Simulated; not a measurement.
## The interstitial B_i (void) in SiC (P6_3mc) at charge 0

One charge state (0) of a interstitial in SiC (P6_3mc), run in a cell of 108 host atoms with 1 B put in.

Method: plane-wave PAW DFT, r2SCAN; relaxation and single points of a defect supercell.

### Step 1. The structure

The cell holds 109 atoms: 54 Si, 54 C and 1 B. Its edges and angles: a = 9.236 Å, b = 9.236 Å, c = 15.108 Å, α = 90.0°, β = 90.0°, γ = 120.0°. It derives from SiC (space group P6_3mc). Nearest the centre at fractional (0.111, 0.222, 0.437): B109 at 0.00 Å, Si5 at 2.01 Å, Si53 at 2.01 Å, Si17 at 2.01 Å, C8 at 2.01 Å, C56 at 2.01 Å, C20 at 2.01 Å, Si74 at 2.37 Å.

Screening for the image-charge correction: ε∞ = (7.09, 7.09, 7.35), ε0 = (10.43, 10.43, 10.95), computed on the host (DFPT, PBEsol, on the r2SCAN cell), and a cell off the functional's own equilibrium shifts the ionic part.

The cell's shortest repeat is 9.2 Å.

The total moment is held at 1 μB.

### Step 2. Relaxing the atoms, r2SCAN

Random displacements of about 0.05 Å break the site symmetry at the start, so that the relaxation can reach a distorted minimum if there is one. Forces are taken at one point at (¼, ¼, ¼). The electron count is odd, so at least one spin is unpaired; this run locks the moment at 1 μB.

q0_M1.relax/input.yaml

```yaml
crystal:
  lattice:
    - [9.23599493, 0.0, 0.0]
    - [-4.61799746, 7.99860624, 0.0]
    - [0.0, 0.0, 15.1078644]
  atoms:
    - { symbol: Si, position: [0.11111111, 0.22222222, 0.8329854] }
    - { symbol: Si, position: [0.22222222, 0.11111111, 0.3329854] }
    - { symbol: Si, position: [0.22222222, 0.11111111, 0.66650102] }
    - { symbol: Si, position: [0.11111111, 0.22222222, 0.16650102] }
    - { symbol: Si, position: [0.0, 0.0, 0.49972248] }
[... 2 atom lines left out ...]
    - { symbol: C, position: [0.0, 0.0, 0.37436694] }
    - { symbol: C, position: [0.11111111, 0.22222222, 0.70799668] }
    - { symbol: C, position: [0.22222222, 0.11111111, 0.20799668] }
    - { symbol: C, position: [0.22222222, 0.11111111, 0.54152848] }
[... 2 atom lines left out ...]
    - { symbol: Si, position: [0.22222222, 0.44444444, 0.3329854] }
    - { symbol: Si, position: [0.22222222, 0.44444444, 0.66650102] }
[... 1 atom line left out ...]
    - { symbol: Si, position: [0.0, 0.33333333, 0.49972248] }
[... 2 atom lines left out ...]
    - { symbol: C, position: [0.0, 0.33333333, 0.37436694] }
[... 1 atom line left out ...]
    - { symbol: C, position: [0.22222222, 0.44444444, 0.20799668] }
    - { symbol: C, position: [0.22222222, 0.44444444, 0.54152848] }
[... 2 atom lines left out ...]
    - { symbol: Si, position: [0.22222222, 0.77777778, 0.3329854] }
[... 2 atom lines left out ...]
    - { symbol: Si, position: [0.0, 0.66666667, 0.49972248] }
[... 2 atom lines left out ...]
    - { symbol: C, position: [0.0, 0.66666667, 0.37436694] }
[... 2 atom lines left out ...]
    - { symbol: C, position: [0.22222222, 0.77777778, 0.54152848] }
[... 2 atom lines left out ...]
    - { symbol: Si, position: [0.55555556, 0.11111111, 0.3329854] }
[... 2 atom lines left out ...]
    - { symbol: Si, position: [0.33333333, 0.0, 0.49972248] }
[... 2 atom lines left out ...]
    - { symbol: C, position: [0.33333333, 0.0, 0.37436694] }
[... 2 atom lines left out ...]
    - { symbol: C, position: [0.55555556, 0.11111111, 0.54152848] }
[... 2 atom lines left out ...]
    - { symbol: Si, position: [0.55555556, 0.44444444, 0.3329854] }
[... 2 atom lines left out ...]
    - { symbol: Si, position: [0.33333333, 0.33333333, 0.49972248] }
[... 2 atom lines left out ...]
    - { symbol: C, position: [0.33333333, 0.33333333, 0.37436694] }
[... 2 atom lines left out ...]
    - { symbol: C, position: [0.55555556, 0.44444444, 0.54152848] }
[... 2 atom lines left out ...]
    - { symbol: Si, position: [0.55555556, 0.77777778, 0.3329854] }
[... 2 atom lines left out ...]
    - { symbol: Si, position: [0.33333333, 0.66666667, 0.49972248] }
[... 2 atom lines left out ...]
    - { symbol: C, position: [0.33333333, 0.66666667, 0.37436694] }
[... 2 atom lines left out ...]
    - { symbol: C, position: [0.55555556, 0.77777778, 0.54152848] }
[... 2 atom lines left out ...]
    - { symbol: Si, position: [0.88888889, 0.11111111, 0.3329854] }
    - { symbol: Si, position: [0.88888889, 0.11111111, 0.66650102] }
[... 1 atom line left out ...]
    - { symbol: Si, position: [0.66666667, 0.0, 0.49972248] }
[... 2 atom lines left out ...]
    - { symbol: C, position: [0.66666667, 0.0, 0.37436694] }
[... 1 atom line left out ...]
    - { symbol: C, position: [0.88888889, 0.11111111, 0.20799668] }
    - { symbol: C, position: [0.88888889, 0.11111111, 0.54152848] }
[... 2 atom lines left out ...]
    - { symbol: Si, position: [0.88888889, 0.44444444, 0.3329854] }
[... 2 atom lines left out ...]
    - { symbol: Si, position: [0.66666667, 0.33333333, 0.49972248] }
[... 2 atom lines left out ...]
    - { symbol: C, position: [0.66666667, 0.33333333, 0.37436694] }
[... 2 atom lines left out ...]
    - { symbol: C, position: [0.88888889, 0.44444444, 0.54152848] }
[... 2 atom lines left out ...]
    - { symbol: Si, position: [0.88888889, 0.77777778, 0.3329854] }
[... 2 atom lines left out ...]
    - { symbol: Si, position: [0.66666667, 0.66666667, 0.49972248] }
[... 2 atom lines left out ...]
    - { symbol: C, position: [0.66666667, 0.66666667, 0.37436694] }
[... 2 atom lines left out ...]
    - { symbol: C, position: [0.88888889, 0.77777778, 0.54152848] }
[... 1 atom line left out ...]
    - { symbol: B, position: [0.111111, 0.222222, 0.437048] }
  host:
    repeats: [3, 3, 1]
    atoms:
      - { symbol: Si, position: [0.33333333, 0.66666667, 0.8329854] }
      - { symbol: Si, position: [0.66666667, 0.33333333, 0.3329854] }
      # ... 10 more atoms of the perfect host
basis:
  ecutwfc: 500
  xc_grid: 2
hamiltonian:
  xc: r2scan
  pseudopotentials: { kind: paw, paw: { folder: soft_1 } }
kpoints:
  mp_grid: { grid: [1, 1, 1], shift: [0.25, 0.25, 0.25] }
magnetization:
  spin_polarized: true
  initial_magnetization: 1
  spin_locking: { lock_magnetization: hard }
scf:
  occupations: { method: fixed }
  max_iter: 80
output:
  forces: true
  charged_corrections:
    epsilon: [7.09, 7.09, 7.35]
    static_epsilon: [10.43, 10.43, 10.95]
    defect_position: [0.111111, 0.222222, 0.437048]
relax:
  f_tol: 0.02
  max_steps: 80
  random_displacement: { amplitude: 0.05, seed: 581 }
checkpoint:
  write: "../q0_M1.relax.run"
  compress: false
  write_wavefunctions: true
  write_every: 100000
```

Started as:

```
$ dft run input.yaml --threads 4 --pin off --max-ram 15073MiB --backend cpu --events-out ev --progress --plain --runs-dir out
```

Numbers of over 12 decimals in the logs are rounded to 6 here.

Log:

```text
[... repeated set-up lines and file paths are left out, and long positions are rounded to six places ...]
Warning: This run holds its total moment fixed (magnetization.spin_locking.lock_magnetization: hard) and mixes its density by anderson or broyden (scf.mixing.algorithm, typed or taken by auto). [...]
Engine: dft, aarch64-unknown-linux-gnu
Pseudopotentials: kind: paw
Pseudopotential: Si, paw, valence charge 4, recommended cutoff 500 eV (meta_gga), soft_1/Si.paw
Pseudopotential: C, paw, valence charge 4, recommended cutoff 500 eV (meta_gga), soft_1/C.paw
Pseudopotential: B, paw, valence charge 3, recommended cutoff 500 eV (meta_gga), soft_1/B.paw
Functional definition: r2SCAN
  parameter k0 = 0.174
  parameter k1 = 0.065
  parameter a1 = 4.9479
  exchange = r2scan_x(k0 = k0, k1 = k1, a1 = a1)
  correlation = r2scan_c
Crystal: 109 atoms, lattice volume = 1116.095 Å³
Basis set: ecut = 500 eV, 28399 PW (Γ), exchange–correlation on 144×144×240 points (8 copies of the dense FFT grid, shifted against one another)
Bands: 327, of which v1, the nominal top of the filled ones, is band 218 counted from 1 (217 counted from 0)
Symmetry: 1 space group operations
k-points: 1
Non-local potential: Si, projectors of the file, l = 0: 2, l = 1: 2, l = 2: 1
Non-local potential: C, projectors of the file, l = 0: 2, l = 1: 2, l = 2: 1
Non-local potential: B, projectors of the file, l = 0: 2, l = 1: 2, l = 2: 1
PAW form: soft (Blöchl's): semilocal exchange-correlation on the pseudo side does not see the compensation charge
PAW frozen core: Si, regenerated for the run's functional (the file was generated under x = pbe(κ = 0.804, μ = 0.219515), c = pbe(β = 0.066725))
PAW frozen core: C, regenerated for the run's functional (the file was generated under x = pbe(κ = 0.804, μ = 0.219515), c = pbe(β = 0.066725))
PAW frozen core: B, regenerated for the run's functional (the file was generated under x = pbe(κ = 0.804, μ = 0.219515), c = pbe(β = 0.066725))
PAW one-centre angular grid: Si, 302 points (default); XC on 160 Gauss nodes
PAW one-centre angular grid: C, 302 points (default); XC on 219 of its mesh's 2255 points in the sphere
PAW one-centre angular grid: B, 302 points (default); XC on 223 of its mesh's 2233 points in the sphere
Initial density: superposition of atomic densities (chi_scale 0.1, normalization cell)
Starting moments: Σ|m| = 1 μB on 109 of 109 sites
Initial wavefunctions: pseudopotential atomic-orbital guess
Functional: x = r2scan, c = r2scan; τ floored in thin density (d = 2e-4 eV/Å³)
SCF iter   1: F=—  HF=-48352.325136 eV  |F-HF|=—  |Δ(HF+E_count)|=         —  Δρ=7.18e-2 (↑7.18e-2 ↓7.18e-2)  dr2=2.86e2  dr2_τ=7.47e0  dr2_m=7.52e-2  M=1.000 μB ∫|m|=1.004 μB  β_m=1.20  ethr=3.10e-3  ⟨swp⟩=5.0  Hψ=2248  notcnv=0  defer=206
preconditioner: auto → Resta (q_TF=auto, 2.332 Å⁻¹)  ε∞=3.9  [insulator: Δε(μ)=0.172 eV  Ē_g=13.720 eV  n_scr=244 (ndim 8)  ℏωp=23.2 eV  f_vac=0.000  ε∞_Penn≈3.9]
spin=Collinear: Resta preconditioning applied to the charge; magnetization (m = ρ↑ − ρ↓) channel mixes plain (no charge-response kernel on spin).
SCF iter   2: F=—  HF=-48296.331669 eV  |F-HF|=—  |Δ(HF+E_count)|=    5.60e1  Δρ=4.18e-2 (↑4.18e-2 ↓4.18e-2)  dr2=9.35e1  dr2_τ=3.87e-1  dr2_m=3.54e-3  M=1.000 μB ∫|m|=1.120 μB  β_m=1.20  ethr=3.10e-3  ⟨swp⟩=3.0  Hψ=1125  notcnv=0  defer=214  κ⁻¹=1.0e0(r=1)
SCF iter   3: F=—  HF=-48278.938048 eV  |F-HF|=—  |Δ(HF+E_count)|=    1.74e1  Δρ=1.58e-2 (↑1.56e-2 ↓1.58e-2)  dr2=7.68e0  dr2_τ=3.59e-2  dr2_m=1.18e-2  M=1.000 μB ∫|m|=1.230 μB  β_m=1.20  ethr=3.10e-3  ⟨swp⟩=3.0  Hψ=1020  notcnv=0  defer=211  κ⁻¹=6.2e-2(r=2)
SCF iter   4: F=—  HF=-48279.762701 eV  |F-HF|=—  |Δ(HF+E_count)|=   8.25e-1  Δρ=1.05e-2 (↑1.05e-2 ↓1.04e-2)  dr2=2.85e0  dr2_τ=1.51e-2  dr2_m=6.25e-3  M=1.000 μB ∫|m|=1.176 μB  β_m=1.20  ethr=1.77e-3  ⟨swp⟩=3.0  Hψ=999  notcnv=0  defer=215  κ⁻¹=3.5e-3(r=3)
SCF iter   5: F=—  HF=-48280.199769 eV  |F-HF|=—  |Δ(HF+E_count)|=   4.37e-1  Δρ=2.07e-3 (↑1.83e-3 ↓2.07e-3)  dr2=1.37e-1  dr2_τ=2.58e-3  dr2_m=1.03e-2  M=1.000 μB ∫|m|=1.215 μB  β_m=1.20  ethr=6.56e-4  ⟨swp⟩=4.0  Hψ=899  notcnv=0  defer=215  κ⁻¹=4.8e-4(r=4)
SCF iter   6: F=—  HF=-48280.235191 eV  |F-HF|=—  |Δ(HF+E_count)|=   3.54e-2  Δρ=1.25e-3 (↑1.15e-3 ↓1.25e-3)  dr2=6.92e-2  dr2_τ=3.76e-4  dr2_m=1.10e-3  M=1.000 μB ∫|m|=1.172 μB  β_m=1.20  ethr=3.15e-5  ⟨swp⟩=4.0  Hψ=1006  notcnv=0  defer=215  κ⁻¹=1.8e-4(r=5)
SCF iter   7: F=—  HF=-48280.241795 eV  |F-HF|=—  |Δ(HF+E_count)|=   6.60e-3  Δρ=6.17e-4 (↑5.50e-4 ↓6.17e-4)  dr2=8.17e-3  dr2_τ=8.77e-5  dr2_m=2.83e-4  M=1.000 μB ∫|m|=1.166 μB  β_m=1.20  ethr=1.59e-5  ⟨swp⟩=3.5  Hψ=1005  notcnv=0  defer=215  κ⁻¹=4.1e-5(r=6)
SCF iter   8: F=—  HF=-48280.244597 eV  |F-HF|=—  |Δ(HF+E_count)|=   2.80e-3  Δρ=3.17e-4 (↑3.16e-4 ↓3.17e-4)  dr2=3.20e-3  dr2_τ=1.97e-5  dr2_m=1.30e-4  M=1.000 μB ∫|m|=1.159 μB  β_m=1.20  ethr=1.88e-6  ⟨swp⟩=3.0  Hψ=997  notcnv=0  defer=215  κ⁻¹=8.2e-6(r=7)
SCF iter   9: F=—  HF=-48280.245821 eV  |F-HF|=—  |Δ(HF+E_count)|=   1.22e-3  Δρ=1.84e-4 (↑1.84e-4 ↓1.53e-4)  dr2=9.79e-4  dr2_τ=4.83e-6  dr2_m=2.82e-5  M=1.000 μB ∫|m|=1.155 μB  β_m=1.20  ethr=7.36e-7  ⟨swp⟩=3.0  Hψ=895  notcnv=0  defer=215  κ⁻¹=1.6e-6(r=8)
SCF iter  10: F=—  HF=-48280.246043 eV  |F-HF|=—  |Δ(HF+E_count)|=   2.22e-4  Δρ=1.32e-4 (↑1.32e-4 ↓1.05e-4)  dr2=4.96e-4  dr2_τ=3.20e-6  dr2_m=1.36e-5  M=1.000 μB ∫|m|=1.156 μB  β_m=1.20  ethr=2.25e-7  ⟨swp⟩=2.5  Hψ=887  notcnv=0  defer=215  κ⁻¹=1.7e-6(r=8)
SCF iter  11: F=—  HF=-48280.246145 eV  |F-HF|=—  |Δ(HF+E_count)|=   1.02e-4  Δρ=7.20e-5 (↑7.20e-5 ↓5.98e-5)  dr2=1.38e-4  dr2_τ=6.44e-7  dr2_m=3.79e-6  M=1.000 μB ∫|m|=1.156 μB  β_m=1.20  ethr=1.14e-7  ⟨swp⟩=3.0  Hψ=890  notcnv=0  defer=215  κ⁻¹=5.1e-6(r=8)
SCF iter  12: F=—  HF=-48280.246171 eV  |F-HF|=—  |Δ(HF+E_count)|=   2.55e-5  Δρ=4.22e-5 (↑4.22e-5 ↓3.80e-5)  dr2=4.61e-5  dr2_τ=1.31e-7  dr2_m=4.24e-7  M=1.000 μB ∫|m|=1.155 μB  β_m=1.20  ethr=3.18e-8  ⟨swp⟩=3.0  Hψ=887  notcnv=0  defer=215  κ⁻¹=6.4e-6(r=8)
SCF iter  13: F=—  HF=-48280.246174 eV  |F-HF|=—  |Δ(HF+E_count)|=   2.93e-6  Δρ=1.82e-5 (↑1.48e-5 ↓1.82e-5)  dr2=8.77e-6  dr2_τ=5.36e-8  dr2_m=4.69e-7  M=1.000 μB ∫|m|=1.155 μB  β_m=1.20  ethr=2.30e-9  ⟨swp⟩=3.0  Hψ=2024  notcnv=0  κ⁻¹=6.7e-5(r=8)
SCF iter  14: F=—  HF=-48280.246177 eV  |F-HF|=—  |Δ(HF+E_count)|=   3.21e-6  Δρ=7.87e-6 (↑5.25e-6 ↓7.87e-6)  dr2=1.20e-6  dr2_τ=7.71e-9  dr2_m=1.64e-7  M=1.000 μB ∫|m|=1.155 μB  β_m=1.20  ethr=2.02e-9  ⟨swp⟩=4.0  Hψ=1859  notcnv=0  κ⁻¹=2.5e-5(r=8)
[...]
relax step   5: F+E_penalty+E_count = -48285.89816309 eV  Δ(F+E_penalty+E_count) = -1.964e-2 eV  max|allowed force component| = 2.647e-1 eV/Å  Δτ_max = 0.0458 Å  (6 SCF iters, dr2 threshold 8.31e-6 eV, accepted)
relax step   6: F+E_penalty+E_count = -48285.90569322 eV  Δ(F+E_penalty+E_count) = -7.530e-3 eV  max|allowed force component| = 1.568e-1 eV/Å  Δτ_max = 0.0367 Å  (6 SCF iters, dr2 threshold 4.38e-6 eV, accepted)
relax step   7: F+E_penalty+E_count = -48285.88380325 eV  Δ(F+E_penalty+E_count) = +2.189e-2 eV  max|allowed force component| = 5.041e-1 eV/Å  Δτ_max = 0.0300 Å  (6 SCF iters, dr2 threshold 8.63e-6 eV, rejected (line search))
relax step   8: F+E_penalty+E_count = -48285.91021684 eV  Δ(F+E_penalty+E_count) = -4.524e-3 eV  max|allowed force component| = 3.239e-2 eV/Å  Δτ_max = 0.0147 Å  (10 SCF iters, accepted)
SCF iter   1: F=—  HF=-48285.910815 eV  |F-HF|=—  |Δ(HF+E_count)|=         —  Δρ=5.89e-5 (↑5.84e-5 ↓5.89e-5)  dr2=1.44e-4  dr2_τ=2.73e-5  dr2_m=6.65e-8  M=1.000 μB ∫|m|=1.164 μB  β_m=1.20  ethr=3.42e-7  ⟨swp⟩=5.0  Hψ=1245  notcnv=0  defer=215
SCF iter   2: F=—  HF=-48285.910816 eV  |F-HF|=—  |Δ(HF+E_count)|=   1.01e-6  Δρ=4.31e-5 (↑4.30e-5 ↓4.31e-5)  dr2=7.34e-5  dr2_τ=1.76e-7  dr2_m=5.89e-9  M=1.000 μB ∫|m|=1.164 μB  β_m=1.20  ethr=3.32e-8  ⟨swp⟩=2.0  Hψ=1105  notcnv=0  defer=213  κ⁻¹=1.0e0(r=1)
SCF iter   3: F=—  HF=-48285.910356 eV  |F-HF|=—  |Δ(HF+E_count)|=   4.60e-4  Δρ=1.90e-5 (↑1.90e-5 ↓1.90e-5)  dr2=1.31e-5  dr2_τ=4.07e-8  dr2_m=1.20e-9  M=1.000 μB ∫|m|=1.164 μB  β_m=1.20  ethr=1.69e-8  ⟨swp⟩=2.0  Hψ=879  notcnv=0  defer=210  κ⁻¹=2.6e-1(r=2)
SCF iter   4: F=—  HF=-48285.910355 eV  |F-HF|=—  |Δ(HF+E_count)|=   9.44e-7  Δρ=5.86e-6 (↑5.86e-6 ↓5.82e-6)  dr2=1.41e-6  dr2_τ=4.08e-9  dr2_m=4.91e-10  M=1.000 μB ∫|m|=1.164 μB  β_m=1.20  ethr=3.02e-9  ⟨swp⟩=2.0  Hψ=879  notcnv=0  defer=210  κ⁻¹=5.9e-3(r=3)
SCF iter   5: F=—  HF=-48285.910355 eV  |F-HF|=—  |Δ(HF+E_count)|=   1.68e-7  Δρ=2.08e-6 (↑2.04e-6 ↓2.08e-6)  dr2=1.30e-7  dr2_τ=6.58e-10  dr2_m=3.98e-10  M=1.000 μB ∫|m|=1.164 μB  β_m=1.20  ethr=3.23e-10  ⟨swp⟩=2.5  Hψ=880  notcnv=0  defer=210  κ⁻¹=3.7e-4(r=4)
SCF iter   6: F=-48285.910355 eV  HF=-48285.910355 eV  |F-HF|=9.34e-9  |Δ(HF+E_count)|=   3.08e-8  Δρ=1.09e-6 (↑1.07e-6 ↓1.09e-6)  dr2=3.41e-8  dr2_τ=1.91e-10  dr2_m=1.43e-10  M=1.000 μB ∫|m|=1.164 μB  ethr=2.30e-11  ⟨swp⟩=4.0  Hψ=1697  notcnv=0
SCF 9 converged in 6 iterations: F = -48285.910355 eV  dr2 = 3.41e-8
relax step   9: F+E_penalty+E_count = -48285.91035516 eV  Δ(F+E_penalty+E_count) = -1.383e-4 eV  max|allowed force component| = 5.411e-3 eV/Å  Δτ_max = 0.0042 Å  (6 SCF iters, accepted)
NSCF: frozen V_eff on 1 k-points
the band table was solved once a step of the walk had ended and its energy, with any forces and stress, was formed, with the checks that follow a solve (3487 applications of the Hamiltonian). They found nothing against the state; [...]
iter 1 solved again at ethr=7.87e-12 eV; its pass at ethr=3.10e-3 eV (dr2=3.42e-8 eV) is discarded
SCF iter   1: F=—  HF=-48285.910355 eV  |F-HF|=—  |Δ(HF+E_count)|=         —  Δρ=1.09e-6 (↑1.07e-6 ↓1.09e-6)  dr2=3.42e-8  dr2_τ=1.90e-10  dr2_m=1.42e-10  M=1.000 μB ∫|m|=1.164 μB  β_m=1.20  ethr=7.87e-12  ⟨swp⟩=1.0  Hψ=1822  notcnv=0
SCF iter   2: F=-48285.910355 eV  HF=-48285.910355 eV  |F-HF|=7.19e-9  |Δ(HF+E_count)|=   5.30e-9  Δρ=8.09e-7 (↑8.05e-7 ↓8.09e-7)  dr2=1.88e-8  dr2_τ=9.33e-11  dr2_m=7.16e-12  M=1.000 μB ∫|m|=1.164 μB  ethr=7.85e-12  ⟨swp⟩=2.5  Hψ=1098  notcnv=0
SCF 10 converged in 2 iterations: F = -48285.910355 eV  dr2 = 1.88e-8
NSCF: frozen V_eff on 1 k-points
the band table was solved once a step of the walk had ended and its energy, with any forces and stress, was formed, with the checks that follow a solve (2129 applications of the Hamiltonian). They found nothing against the state; [...]
SCF converged after 2 iterations
Stability not checked: this state was not tested for a lower state beside it, because the mixer in use, unlike msr1, does not test its closes by its own steps (another_mixer; see scf.mixing.algorithm and scf.lower_state_search)
Magnetization: 1.0000 μB (218.0000 up, 217.0000 down)
Absolute magnetization: 1.1677 μB (∫|ρ↑−ρ↓|, with the PAW one-centre terms)
Spin contamination: 0.0015 ħ² per cell (⟨S²⟩ above its minimum at these occupations)
Per-site moments (μB) at R_I (Å): [(0.000214074, 0.775707), (0.00554225, 0.755069), (0.000276994, 0.771274), [... 106 left out ...]
Free energy (F): -48285.910355 eV
Harris-Foulkes:  -48285.910355 eV  (|F-HF|=7.19e-9)
Internal energy: -48285.910355 eV  (E = F + TS)
E sigma→0 (E₀):  -48285.910355 eV
Fermi energy:    11.998323 (↑ 11.998323, ↓ 10.688027) eV
--- Per-component energies (eV) ---
  E_band       = 1401.937115
  E_kinetic    = 7269.497724
  E_local      = -5147.182261  (includes V_loc(G=0)·N_el)
  E_nonlocal   = 2385.732723
  E_hartree    = 1755.787791
  E_xc         = -5512.743115
  E_vxc        = -6409.295965  (∫ρ·V_xc dr)
  E_paw        = -33553.681454  (= ΣΔE_a)
  E_vpaw       = -507.226656  (= ΣTr[D̂ρ^β])
  E_aug_tail   = 0.000799  (compensation charges beyond the density's cutoff)
  E_vtau       = 298.835295  (kinetic-family band-sum trace: ∫τ·v_τ [+ j·A + Jᵃ·Aᵃ] dr)
  E_ewald      = -15477.838943
  E_core_change = -5.483619  (= ΣΔE_core)
  E_smearing   = -0.000000  (= −TS)
  E_closure    = 0.000000  (closes the sum)
  Σ components = -48285.910355   (vs F -48285.910355, Δ=0.00e0)
--- Forces (eV/Å), atoms counted from 1 ---
  atom   1  Si    -0.00024491    -0.00012787     0.00024296
  atom   2  Si     0.00012346    -0.00097388    -0.00140675
  [... 2 atoms left out ...]
  atom   5  Si     0.00002725     0.00541422    -0.00292715
  [... 2 atoms left out ...]
  atom   8  C     -0.00018015    -0.00256636    -0.00346695
  [... 5 atoms left out ...]
  atom  14  Si    -0.00053129    -0.00185919    -0.00059476
  [... 2 atoms left out ...]
  atom  17  Si    -0.00517771     0.00288414    -0.00232284
  [... 2 atoms left out ...]
  atom  20  C      0.00142441    -0.00147703     0.00035006
  [... 32 atoms left out ...]
  atom  53  Si     0.00274491     0.00126346    -0.00175563
  [... 2 atoms left out ...]
  atom  56  C     -0.00128830    -0.00039552    -0.00109228
  [... 17 atoms left out ...]
  atom  74  Si    -0.00023034     0.00047943    -0.00050992
  [... 34 atoms left out ...]
  atom 109  B      0.00122259     0.00247326     0.00026577
  max |Σ_I F_I| component: 2.91e-2 eV/Å
--- Band table (eV) ---
  k-point 0 ↑: bands = ["-7.0747", "-6.2720", "-6.0612", "-5.9451", [... 319 left out ...] "18.1808", "18.2069", "18.2215", "18.2668"]
  k-point 0 ↓: bands = ["-7.0409", "-6.2519", "-6.0473", "-5.9197", [... 319 left out ...] "18.2020", "18.2255", "18.2382", "18.2826"]
--- Relaxed structure (9 steps of the walk, 8 accepted, 0 SCFs on fresh bases) ---
  F+E_penalty+E_count = -48285.91035516 eV   max|allowed force component| = 5.411e-3 eV/Å
  atoms:
    - { symbol: Si, position: [0.111909, 0.222009, 0.833955] }
    - { symbol: Si, position: [0.227489, 0.105201, 0.327332] }
    [... 2 atoms left out ...]
    - { symbol: Si, position: [0.003355, 0.010004, 0.502799] }
    [... 2 atoms left out ...]
    - { symbol: C, position: [0.003035, 0.011051, 0.375167] }
    [... 5 atoms left out ...]
    - { symbol: Si, position: [0.227304, 0.458895, 0.327560] }
    [... 2 atoms left out ...]
    - { symbol: Si, position: [0.003829, 0.329427, 0.502932] }
    [... 2 atoms left out ...]
    - { symbol: C, position: [0.003161, 0.329958, 0.375368] }
    [... 32 atoms left out ...]
    - { symbol: Si, position: [0.323152, 0.329892, 0.502781] }
    [... 2 atoms left out ...]
    - { symbol: C, position: [0.321623, 0.329796, 0.375136] }
    [... 17 atoms left out ...]
    - { symbol: Si, position: [0.874356, 0.105817, 0.327591] }
    [... 34 atoms left out ...]
    - { symbol: B, position: [0.109566, 0.223786, 0.404282] }
```

It took 10 min on 4 threads of Arm Neoverse V2, shared host; peak memory 5.3 GiB; 40 min of CPU time.

(Part 1 of 2 ends here.)

[Logs are printed without paths, hosts, clocks, repeated set-up lines and the standing remarks that a program may print on its own settings, such as how far it seeks lower states.]

[Hosts, paths, dates, database ids (printed as entryN), source tags and the programs' standing remarks are cut or masked in the printed files.]

[A defect's name tells the site on which it was built; relaxed atoms can leave that site.]

[For some hosts the program warned that the k-mesh of the response run may be too coarse for force constants and the static dielectric constant; such warnings are not shown here.]
